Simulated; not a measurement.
**Li_Zn (−1) in a 72-atom cell of ZnO (P6_3mc)**

Wanted: the geometry of Li_Zn at charge −1 in ZnO (P6_3mc), and the states that it brings. We take a cell of 72 host atoms with 1 Zn taken out and 1 Li put in.

Program: an electronic-structure code. Level of theory: plane-wave PAW DFT, r2SCAN; relaxation and single points of a defect supercell at fixed charge in a uniform background. Results are calculated unless marked as measured.

## 1. The structure

The cell holds 72 atoms: 35 Zn, 36 O and 1 Li. Cell: a = 9.705 Å, b = 9.705 Å, c = 10.424 Å, α = 90.0°, β = 90.0°, γ = 120.0°. It derives from ZnO (space group P6_3mc). Nearest the centre at fractional (0.444, 0.556, 0.500): Li38 at 0.00 Å, O11 at 1.97 Å, O43 at 1.97 Å, O35 at 1.97 Å, O40 at 1.98 Å, Zn9 at 3.21 Å, Zn41 at 3.21 Å, Zn13 at 3.21 Å. The cell carries charge −1.

Screening for the image-charge correction: ε∞ = (5.30, 5.30, 5.34), ε0 = (10.07, 10.07, 10.93), from a response run on this crystal (DFPT, PBEsol) at that run's own cell.

The cell's shortest repeat is 9.7 Å.

## 2. Geometry, r2SCAN

Random displacements of about 0.05 Å break the site symmetry at the start, so that the relaxation can reach a distorted minimum if there is one. Forces are taken at one point at (¼, ¼, ¼). The cell holds 1 electron more than the neutral one, with a uniform background that keeps it neutral on the whole.

Contents of qm1.relax/input.yaml:

```yaml
crystal:
  lattice:
    - [9.70468648, 0.0, 0.0]
    - [-4.85234324, 8.40450503, 0.0]
    - [0.0, 0.0, 10.424417]
  atoms:
    - { symbol: Zn, position: [0.22222222, 0.11111111, 0.25020876] }
    - { symbol: Zn, position: [0.11111111, 0.22222222, 0.00020876] }
    - { symbol: O, position: [0.22222222, 0.11111111, 0.43994624] }
    - { symbol: O, position: [0.11111111, 0.22222222, 0.18994624] }
    - { symbol: Zn, position: [0.22222222, 0.11111111, 0.75020876] }
    - { symbol: Zn, position: [0.11111111, 0.22222222, 0.50020876] }
    - { symbol: O, position: [0.22222222, 0.11111111, 0.93994624] }
    - { symbol: O, position: [0.11111111, 0.22222222, 0.68994624] }
    - { symbol: Zn, position: [0.22222222, 0.44444444, 0.25020876] }
    - { symbol: Zn, position: [0.11111111, 0.55555556, 0.00020876] }
    - { symbol: O, position: [0.22222222, 0.44444444, 0.43994624] }
    - { symbol: O, position: [0.11111111, 0.55555556, 0.18994624] }
    - { symbol: Zn, position: [0.22222222, 0.44444444, 0.75020876] }
    - { symbol: Zn, position: [0.11111111, 0.55555556, 0.50020876] }
    - { symbol: O, position: [0.22222222, 0.44444444, 0.93994624] }
    - { symbol: O, position: [0.11111111, 0.55555556, 0.68994624] }
    - { symbol: Zn, position: [0.22222222, 0.77777778, 0.25020876] }
    - { symbol: Zn, position: [0.11111111, 0.88888889, 0.00020876] }
    - { symbol: O, position: [0.22222222, 0.77777778, 0.43994624] }
    - { symbol: O, position: [0.11111111, 0.88888889, 0.18994624] }
    - { symbol: Zn, position: [0.22222222, 0.77777778, 0.75020876] }
    - { symbol: Zn, position: [0.11111111, 0.88888889, 0.50020876] }
    - { symbol: O, position: [0.22222222, 0.77777778, 0.93994624] }
    - { symbol: O, position: [0.11111111, 0.88888889, 0.68994624] }
    - { symbol: Zn, position: [0.55555556, 0.11111111, 0.25020876] }
    - { symbol: Zn, position: [0.44444444, 0.22222222, 0.00020876] }
    - { symbol: O, position: [0.55555556, 0.11111111, 0.43994624] }
    - { symbol: O, position: [0.44444444, 0.22222222, 0.18994624] }
    - { symbol: Zn, position: [0.55555556, 0.11111111, 0.75020876] }
    - { symbol: Zn, position: [0.44444444, 0.22222222, 0.50020876] }
    - { symbol: O, position: [0.55555556, 0.11111111, 0.93994624] }
    - { symbol: O, position: [0.44444444, 0.22222222, 0.68994624] }
    - { symbol: Zn, position: [0.55555556, 0.44444444, 0.25020876] }
    - { symbol: Zn, position: [0.44444444, 0.55555556, 0.00020876] }
    - { symbol: O, position: [0.55555556, 0.44444444, 0.43994624] }
    - { symbol: O, position: [0.44444444, 0.55555556, 0.18994624] }
    - { symbol: Zn, position: [0.55555556, 0.44444444, 0.75020876] }
    - { symbol: Li, position: [0.44444444, 0.55555556, 0.50020876] }
    - { symbol: O, position: [0.55555556, 0.44444444, 0.93994624] }
    - { symbol: O, position: [0.44444444, 0.55555556, 0.68994624] }
    - { symbol: Zn, position: [0.55555556, 0.77777778, 0.25020876] }
    - { symbol: Zn, position: [0.44444444, 0.88888889, 0.00020876] }
    - { symbol: O, position: [0.55555556, 0.77777778, 0.43994624] }
    - { symbol: O, position: [0.44444444, 0.88888889, 0.18994624] }
    - { symbol: Zn, position: [0.55555556, 0.77777778, 0.75020876] }
    - { symbol: Zn, position: [0.44444444, 0.88888889, 0.50020876] }
    - { symbol: O, position: [0.55555556, 0.77777778, 0.93994624] }
    - { symbol: O, position: [0.44444444, 0.88888889, 0.68994624] }
    - { symbol: Zn, position: [0.88888889, 0.11111111, 0.25020876] }
    - { symbol: Zn, position: [0.77777778, 0.22222222, 0.00020876] }
    - { symbol: O, position: [0.88888889, 0.11111111, 0.43994624] }
    - { symbol: O, position: [0.77777778, 0.22222222, 0.18994624] }
    - { symbol: Zn, position: [0.88888889, 0.11111111, 0.75020876] }
    - { symbol: Zn, position: [0.77777778, 0.22222222, 0.50020876] }
    - { symbol: O, position: [0.88888889, 0.11111111, 0.93994624] }
    - { symbol: O, position: [0.77777778, 0.22222222, 0.68994624] }
    - { symbol: Zn, position: [0.88888889, 0.44444444, 0.25020876] }
    - { symbol: Zn, position: [0.77777778, 0.55555556, 0.00020876] }
    - { symbol: O, position: [0.88888889, 0.44444444, 0.43994624] }
    - { symbol: O, position: [0.77777778, 0.55555556, 0.18994624] }
    - { symbol: Zn, position: [0.88888889, 0.44444444, 0.75020876] }
    - { symbol: Zn, position: [0.77777778, 0.55555556, 0.50020876] }
    - { symbol: O, position: [0.88888889, 0.44444444, 0.93994624] }
    - { symbol: O, position: [0.77777778, 0.55555556, 0.68994624] }
    - { symbol: Zn, position: [0.88888889, 0.77777778, 0.25020876] }
    - { symbol: Zn, position: [0.77777778, 0.88888889, 0.00020876] }
    - { symbol: O, position: [0.88888889, 0.77777778, 0.43994624] }
    - { symbol: O, position: [0.77777778, 0.88888889, 0.18994624] }
    - { symbol: Zn, position: [0.88888889, 0.77777778, 0.75020876] }
    - { symbol: Zn, position: [0.77777778, 0.88888889, 0.50020876] }
    - { symbol: O, position: [0.88888889, 0.77777778, 0.93994624] }
    - { symbol: O, position: [0.77777778, 0.88888889, 0.68994624] }
  host:
    repeats: [3, 3, 2]
    atoms:
      - { symbol: Zn, position: [0.66666667, 0.33333333, 0.50041752] }
      - { symbol: Zn, position: [0.33333333, 0.66666667, 0.00041752] }
      - { symbol: O, position: [0.66666667, 0.33333333, 0.87989248] }
      - { symbol: O, position: [0.33333333, 0.66666667, 0.37989248] }
total_charge: -1
basis:
  ecutwfc: 500
  xc_grid: 2
hamiltonian:
  xc: r2scan
  pseudopotentials: { kind: paw, paw: { folder: soft_1 } }
kpoints:
  mp_grid: { grid: [1, 1, 1], shift: [0.25, 0.25, 0.25] }
scf:
  occupations: { method: fixed }
  max_iter: 100
output:
  forces: true
  charged_corrections:
    epsilon: [5.3, 5.3, 5.34]
    static_epsilon: [10.07, 10.07, 10.93]
    defect_position: [0.444444, 0.555556, 0.500209]
relax:
  f_tol: 0.02
  max_steps: 80
  random_displacement: { amplitude: 0.05, seed: 7182 }
checkpoint:
  write: "../qm1.relax.run"
  compress: false
  write_wavefunctions: true
  write_every: 100000
```

Run with:

```bash
dft run input.yaml --threads 4 --pin off --max-ram 15073MiB --backend cpu --events-out ev --progress --plain --runs-dir out
```

Numbers of over 12 decimals in the logs are rounded to 6 here.

The log of the run:

```text
[... repeated set-up lines and file paths are left out, and long positions are rounded to six places ...]
Engine: dft, aarch64-unknown-linux-gnu
Pseudopotentials: kind: paw
Pseudopotential: Zn, paw, valence charge 12, recommended cutoff 500 eV (meta_gga), soft_1/Zn.paw
Pseudopotential: O, paw, valence charge 6, recommended cutoff 500 eV (meta_gga), soft_1/O.paw
Pseudopotential: Li, paw, valence charge 3, recommended cutoff 500 eV (meta_gga), soft_1/Li.paw
Functional definition: r2SCAN
  parameter k0 = 0.174
  parameter k1 = 0.065
  parameter a1 = 4.9479
  exchange = r2scan_x(k0 = k0, k1 = k1, a1 = a1)
  correlation = r2scan_c
Crystal: 72 atoms, lattice volume = 850.248 Å³
Basis set: ecut = 500 eV, 21561 PW (Γ), exchange–correlation on 144×144×160 points (8 copies of the dense FFT grid, shifted against one another)
Bands: 392, of which v1, the nominal top of the filled ones, is band 320 counted from 1 (319 counted from 0)
Symmetry: 1 space group operations
k-points: 1
Non-local potential: Zn, projectors of the file, l = 0: 2, l = 1: 2, l = 2: 3, l = 3: 1
Non-local potential: O, projectors of the file, l = 0: 2, l = 1: 2, l = 2: 1
Non-local potential: Li, projectors of the file, l = 0: 3, l = 1: 2, l = 2: 1
PAW form: soft (Blöchl's): semilocal exchange-correlation on the pseudo side does not see the compensation charge
PAW frozen core: Zn, regenerated for the run's functional (the file was generated under x = pbe(κ = 0.804, μ = 0.219515), c = pbe(β = 0.066725))
PAW frozen core: O, regenerated for the run's functional (the file was generated under x = pbe(κ = 0.804, μ = 0.219515), c = pbe(β = 0.066725))
PAW one-centre angular grid: Zn, 590 points (default); XC on 160 Gauss nodes
PAW one-centre angular grid: O, 302 points (default); XC on 160 Gauss nodes
PAW one-centre angular grid: Li, 302 points (default); XC on 295 of its mesh's 2161 points in the sphere
Initial density: superposition of atomic densities (chi_scale 0.1, normalization cell, long waves kept (reshape's long-wave potential 0.20 eV rms))
Initial wavefunctions: pseudopotential atomic-orbital guess
Functional: x = r2scan, c = r2scan; τ floored in thin density (d = 2e-4 eV/Å³)
SCF iter   1: F=—  HF=-137104.077915 eV  |F-HF|=—  |Δ(HF+E_count)|=         —  Δρ=1.18e-1  dr2=6.25e1  dr2_τ=1.57e0  ethr=3.10e-3  ⟨swp⟩=4.0  Hψ=1429  notcnv=0  defer=69
preconditioner: auto → Resta (q_TF=auto, 2.602 Å⁻¹)  ε∞=5.7  [insulator: Δε(μ)=3.243 eV  Ē_g=14.826 eV  n_scr=242 (ndim 8)  ℏωp=32.2 eV  f_vac=0.000  ε∞_Penn≈5.7]
SCF iter   2: F=—  HF=-137089.448487 eV  |F-HF|=—  |Δ(HF+E_count)|=    1.46e1  Δρ=2.94e-2  dr2=6.33e0  dr2_τ=3.06e-1  ethr=3.10e-3  ⟨swp⟩=3.0  Hψ=719  notcnv=0  defer=69
SCF iter   3: F=—  HF=-137088.871598 eV  |F-HF|=—  |Δ(HF+E_count)|=   5.77e-1  Δρ=2.10e-2  dr2=3.02e0  dr2_τ=7.02e-2  ethr=9.89e-4  ⟨swp⟩=2.0  Hψ=713  notcnv=0  defer=69
SCF iter   4: F=—  HF=-137088.858474 eV  |F-HF|=—  |Δ(HF+E_count)|=   1.31e-2  Δρ=7.87e-3  dr2=2.78e-1  dr2_τ=1.06e-2  ethr=4.72e-4  ⟨swp⟩=2.0  Hψ=612  notcnv=0  defer=69
SCF iter   5: F=—  HF=-137089.023962 eV  |F-HF|=—  |Δ(HF+E_count)|=   1.65e-1  Δρ=3.81e-3  dr2=1.07e-1  dr2_τ=7.61e-3  ethr=4.34e-5  ⟨swp⟩=2.0  Hψ=712  notcnv=0  defer=70
SCF iter   6: F=—  HF=-137088.994758 eV  |F-HF|=—  |Δ(HF+E_count)|=   2.92e-2  Δρ=1.38e-3  dr2=9.58e-3  dr2_τ=9.97e-5  ethr=1.67e-5  ⟨swp⟩=2.0  Hψ=643  notcnv=0  defer=70
SCF iter   7: F=—  HF=-137088.999480 eV  |F-HF|=—  |Δ(HF+E_count)|=   4.72e-3  Δρ=6.38e-4  dr2=2.64e-3  dr2_τ=1.51e-4  ethr=1.50e-6  ⟨swp⟩=2.0  Hψ=648  notcnv=0  defer=70
SCF iter   8: F=—  HF=-137088.999026 eV  |F-HF|=—  |Δ(HF+E_count)|=   4.54e-4  Δρ=2.76e-4  dr2=5.14e-4  dr2_τ=4.65e-5  ethr=4.13e-7  ⟨swp⟩=2.0  Hψ=644  notcnv=0  defer=70
SCF iter   9: F=—  HF=-137088.998929 eV  |F-HF|=—  |Δ(HF+E_count)|=   9.69e-5  Δρ=6.34e-5  dr2=2.98e-5  dr2_τ=8.93e-7  ethr=8.03e-8  ⟨swp⟩=2.0  Hψ=613  notcnv=0  defer=70
SCF iter  10: F=—  HF=-137088.998940 eV  |F-HF|=—  |Δ(HF+E_count)|=   1.09e-5  Δρ=5.74e-5  dr2=1.59e-5  dr2_τ=6.94e-7  ethr=1.56e-9  ⟨swp⟩=4.0  Hψ=1319  notcnv=0
SCF iter  11: F=-137088.998931 eV  HF=-137088.998933 eV  |F-HF|=1.92e-6  |Δ(HF+E_count)|=   7.36e-6  Δρ=2.02e-5  dr2=2.37e-6  dr2_τ=1.13e-7  ethr=1.56e-9  ⟨swp⟩=4.0  Hψ=1280  notcnv=0
SCF 1 converged in 11 iterations: F = -137088.998931 eV  dr2 = 2.37e-6
  greatest PAW one-centre occupation: 0.999 electrons in one spin orbital (limit 2), on the Li atom at site 37 (counted from 0), in its partial waves of l = 0
relax step   1: F+E_penalty+E_count = -137088.99893100 eV  Δ(F+E_penalty+E_count) = +0.000e0 eV  max|allowed force component| = 1.292e0 eV/Å  Δτ_max = 0.0000 Å  (11 SCF iters, dr2 threshold 1.00e-5 eV, accepted)
[... the SCF cycles and remarks between the steps are left out from here to the last step ...]
relax step   2: F+E_penalty+E_count = -137089.71433921 eV  Δ(F+E_penalty+E_count) = -7.154e-1 eV  max|allowed force component| = 8.086e-1 eV/Å  Δτ_max = 0.0446 Å  (6 SCF iters, dr2 threshold 1.00e-4 eV, accepted)
relax step   3: F+E_penalty+E_count = -137090.11816864 eV  Δ(F+E_penalty+E_count) = -4.038e-1 eV  max|allowed force component| = 5.448e-1 eV/Å  Δτ_max = 0.1542 Å  (7 SCF iters, dr2 threshold 4.09e-5 eV, accepted)
relax step   4: F+E_penalty+E_count = -137090.16600886 eV  Δ(F+E_penalty+E_count) = -4.784e-2 eV  max|allowed force component| = 5.854e-2 eV/Å  Δτ_max = 0.1256 Å  (5 SCF iters, dr2 threshold 1.00e-4 eV, accepted)
relax step   5: F+E_penalty+E_count = -137090.16602818 eV  Δ(F+E_penalty+E_count) = -1.932e-5 eV  max|allowed force component| = 6.076e-2 eV/Å  Δτ_max = 0.0000 Å  (5 SCF iters, accepted)
SCF iter   1: F=—  HF=-137090.163092 eV  |F-HF|=—  |Δ(HF+E_count)|=         —  Δρ=1.04e-3  dr2=4.15e-3  dr2_τ=2.59e-2  ethr=4.14e-6  ⟨swp⟩=5.0  Hψ=886  notcnv=0  defer=70
SCF iter   2: F=—  HF=-137090.167249 eV  |F-HF|=—  |Δ(HF+E_count)|=   4.16e-3  Δρ=5.51e-4  dr2=9.53e-4  dr2_τ=3.15e-5  ethr=6.49e-7  ⟨swp⟩=2.0  Hψ=748  notcnv=0  defer=70
SCF iter   3: F=—  HF=-137090.167270 eV  |F-HF|=—  |Δ(HF+E_count)|=   2.09e-5  Δρ=1.11e-4  dr2=6.01e-5  dr2_τ=8.36e-6  ethr=1.49e-7  ⟨swp⟩=3.0  Hψ=546  notcnv=0  defer=68
SCF iter   4: F=—  HF=-137090.167953 eV  |F-HF|=—  |Δ(HF+E_count)|=   6.84e-4  Δρ=4.21e-5  dr2=1.03e-5  dr2_τ=1.45e-6  ethr=9.39e-9  ⟨swp⟩=2.0  Hψ=645  notcnv=0  defer=66
SCF iter   5: F=—  HF=-137090.167953 eV  |F-HF|=—  |Δ(HF+E_count)|=   5.31e-7  Δρ=1.39e-5  dr2=1.95e-6  dr2_τ=4.96e-8  ethr=1.62e-9  ⟨swp⟩=2.0  Hψ=643  notcnv=0  defer=66
SCF iter   6: F=—  HF=-137090.167953 eV  |F-HF|=—  |Δ(HF+E_count)|=   5.40e-7  Δρ=1.06e-5  dr2=6.83e-7  dr2_τ=2.96e-8  ethr=3.04e-10  ⟨swp⟩=2.0  Hψ=632  notcnv=0  defer=66
SCF iter   7: F=-137090.167953 eV  HF=-137090.167953 eV  |F-HF|=7.28e-10  |Δ(HF+E_count)|=   2.81e-7  Δρ=2.39e-6  dr2=3.93e-8  dr2_τ=1.51e-9  ethr=1.56e-11  ⟨swp⟩=2.0  Hψ=1333  notcnv=0
SCF 6 converged in 7 iterations: F = -137090.167953 eV  dr2 = 3.93e-8
relax step   6: F+E_penalty+E_count = -137090.16795287 eV  Δ(F+E_penalty+E_count) = -1.925e-3 eV  max|allowed force component| = 1.693e-2 eV/Å  Δτ_max = 0.0100 Å  (7 SCF iters, accepted)
NSCF: frozen V_eff on 1 k-points
the band table was solved once a step of the walk had ended and its energy, with any forces and stress, was formed, with the checks that follow a solve (1517 applications of the Hamiltonian). They found nothing against the state; [...]
iter 1 solved again at ethr=6.16e-12 eV; its pass at ethr=3.10e-3 eV (dr2=3.94e-8 eV) is discarded
SCF iter   1: F=—  HF=-137090.167953 eV  |F-HF|=—  |Δ(HF+E_count)|=         —  Δρ=2.38e-6  dr2=3.93e-8  dr2_τ=1.51e-9  ethr=6.16e-12  ⟨swp⟩=2.0  Hψ=1384  notcnv=0
SCF iter   2: F=-137090.167953 eV  HF=-137090.167953 eV  |F-HF|=2.47e-9  |Δ(HF+E_count)|=   7.74e-9  Δρ=1.41e-6  dr2=1.84e-8  dr2_τ=4.80e-10  ethr=6.14e-12  ⟨swp⟩=2.0  Hψ=716  notcnv=0
SCF 7 converged in 2 iterations: F = -137090.167953 eV  dr2 = 1.84e-8
NSCF: frozen V_eff on 1 k-points
the band table was solved once a step of the walk had ended and its energy, with any forces and stress, was formed, with the checks that follow a solve (1115 applications of the Hamiltonian). They found nothing against the state; [...]
SCF converged after 2 iterations
Free energy (F): -137090.167953 eV
Harris-Foulkes:  -137090.167953 eV  (|F-HF|=2.47e-9)
Internal energy: -137090.167953 eV  (E = F + TS)
E sigma→0 (E₀):  -137090.167953 eV
Fermi energy:    6.554698 eV
--- Per-component energies (eV) ---
  E_band       = 651.637959
  E_kinetic    = 11220.712737
  E_local      = -78989.926504  (includes V_loc(G=0)·N_el)
  E_nonlocal   = 30970.863359
  E_hartree    = 29820.857087
  E_xc         = -4993.089321
  E_vxc        = -5461.210140  (∫ρ·V_xc dr)
  E_paw        = -73116.281208  (= ΣΔE_a)
  E_vpaw       = -17053.308014  (= ΣTr[D̂ρ^β])
  E_aug_tail   = 0.011922  (compensation charges beyond the density's cutoff)
  E_vtau       = 322.782105  (kinetic-family band-sum trace: ∫τ·v_τ [+ j·A + Jᵃ·Aᵃ] dr)
  E_ewald      = -51995.774554
  E_core_change = -7.541471  (= ΣΔE_core)
  E_smearing   = -0.000000  (= −TS)
  E_closure    = -0.000000  (closes the sum)
  E_deformation_potential = -14.044933  (in the stress; not in F)
  Σ components = -137090.167953   (vs F -137090.167953, Δ=0.00e0)
--- Forces (eV/Å), atoms counted from 1 ---
  atom   1  Zn    -0.00271380     0.00000311    -0.00150195
  atom   2  Zn     0.00607574     0.00025304     0.00842611
  [... 6 atoms left out ...]
  atom   9  Zn    -0.00458737     0.00086593    -0.00426803
  [... 1 atom left out ...]
  atom  11  O      0.00066066    -0.00258039     0.01253378
  [... 1 atom left out ...]
  atom  13  Zn    -0.00473894    -0.00063819     0.00925094
  [... 19 atoms left out ...]
  atom  33  Zn    -0.00294058    -0.00330294    -0.00440041
  [... 1 atom left out ...]
  atom  35  O     -0.00173382     0.00340847     0.00599723
  [... 2 atoms left out ...]
  atom  38  Li    -0.00188843     0.00052143    -0.00942424
  [... 1 atom left out ...]
  atom  40  O     -0.00034330     0.00208879    -0.00389565
  atom  41  Zn    -0.00589237     0.00244251    -0.00651315
  [... 1 atom left out ...]
  atom  43  O      0.00078933    -0.00020404     0.01668938
  [... 1 atom left out ...]
  atom  45  Zn    -0.00515608     0.00463263     0.00767650
  [... 27 atoms left out ...]
  max |Σ_I F_I| component: 1.13e-2 eV/Å
--- Charged-cell corrections in eV (Makov–Payne, q = -1.000 e, ε = [10.070, 10.070, 10.930]) ---
  F (periodic)     = -137090.167953  (uncorrected; the corrections below are reported, never added to it)
  E_corr1          = +0.209311  (monopole, q²α_M/2ε̄L, of the cell on which ε is isotropic)
  F Makov-Payne    = -137089.958642  (F + E_corr1; no measured alignment; for a localised charge, not one spread in a band: unchecked)
  no potential alignment in this run, which stands beside a crystal: run the host's input off dft write-host-input, and read the two finished runs by dft place-levels (neither reads a slab, a wire or a sheet, whose cell leaves a vacuum)
--- Band table (eV) ---
  k-point 0: bands = ["-36.8909", "-12.2849", "-12.1750", "-12.1230", [... 384 left out ...] "17.5559", "17.5779", "17.6738", "17.7022"]
--- Relaxed structure (6 steps of the walk, 6 accepted, 0 SCFs on fresh bases) ---
  F+E_penalty+E_count = -137090.16795287 eV   max|allowed force component| = 1.693e-2 eV/Å
  atoms:
    - { symbol: Zn, position: [0.223987, 0.112644, 0.251066] }
    - { symbol: Zn, position: [0.112267, 0.224565, 0.000447] }
    [... 6 atoms left out ...]
    - { symbol: Zn, position: [0.226499, 0.446708, 0.254843] }
    [... 1 atom left out ...]
    - { symbol: O, position: [0.223085, 0.445960, 0.440338] }
    [... 1 atom left out ...]
    - { symbol: Zn, position: [0.227460, 0.447189, 0.746224] }
    [... 19 atoms left out ...]
    - { symbol: Zn, position: [0.555656, 0.446590, 0.254774] }
    [... 1 atom left out ...]
    - { symbol: O, position: [0.556579, 0.445410, 0.440407] }
    [... 2 atoms left out ...]
    - { symbol: Li, position: [0.445679, 0.556515, 0.501090] }
    [... 1 atom left out ...]
    - { symbol: O, position: [0.445808, 0.556219, 0.690544] }
    - { symbol: Zn, position: [0.555471, 0.775670, 0.254805] }
    [... 1 atom left out ...]
    - { symbol: O, position: [0.556108, 0.779038, 0.440274] }
    [... 1 atom left out ...]
    - { symbol: Zn, position: [0.554905, 0.774559, 0.746277] }
    [... 27 atoms left out ...]
```

It took 2.9 min on 4 threads of Arm Neoverse V2, shared host; peak memory 2.8 GiB; 11 min of CPU time.

The steps of the relaxation:

| step | energy less that of the first step (eV) | largest force component (eV/Å) |
| --- | --- | --- |
| 1 | 0.0000 | 1.2920 |
| 2 | -0.7154 | 0.8086 |
| 3 | -1.1192 | 0.5448 |
| 4 | -1.1671 | 0.0585 |
| 5 | -1.1671 | 0.0608 |
| 6 | -1.1690 | 0.0169 |

The atoms that moved most (Å, from the sites as typed, ahead of the random displacement, the mean shift of all atoms taken out):

| atom | dx | dy | dz | length |
| --- | --- | --- | --- | --- |
| Zn13 | 0.032 | 0.015 | -0.044 | 0.056 |
| Zn45 | 0.004 | -0.035 | -0.044 | 0.056 |
| Zn9 | 0.025 | 0.011 | 0.046 | 0.053 |
| Zn41 | 0.004 | -0.026 | 0.045 | 0.052 |
| Zn37 | -0.022 | 0.013 | -0.043 | 0.050 |
| Zn33 | -0.015 | 0.010 | 0.045 | 0.048 |
| Zn70 | -0.034 | -0.026 | -0.009 | 0.044 |
| Zn6 | 0.005 | 0.042 | -0.009 | 0.044 |

The largest force component ends at 0.0169 eV/Å, within the tolerance of 0.02 eV/Å. The energy fell by 1.17 eV, counted from the randomly displaced start.

Neighbours of Li38 at the end:

| atom | distance (Å) |
| --- | --- |
| O35 | 1.970 |
| O43 | 1.975 |
| O40 | 1.975 |
| O11 | 1.975 |
| Zn45 | 3.145 |
| Zn13 | 3.145 |
| Zn37 | 3.150 |
| Zn9 | 3.160 |
| Zn41 | 3.160 |
| Zn33 | 3.164 |
| Zn62 | 3.193 |
| Zn30 | 3.194 |
| Zn70 | 3.195 |
| Zn6 | 3.196 |
| Zn46 | 3.203 |
| Zn14 | 3.204 |

(Part 1 of 2 ends here.)

[Logs are printed without paths, hosts, clocks, repeated set-up lines and the standing remarks that a program may print on its own settings, such as how far it seeks lower states.]

[Hosts, paths, dates, database ids (printed as entryN), source tags and the programs' standing remarks are cut or masked in the printed files.]

[A defect's name tells the site on which it was built; relaxed atoms can leave that site.]

[For some hosts the program warned that the k-mesh of the response run may be too coarse for force constants and the static dielectric constant; such warnings are not shown here.]
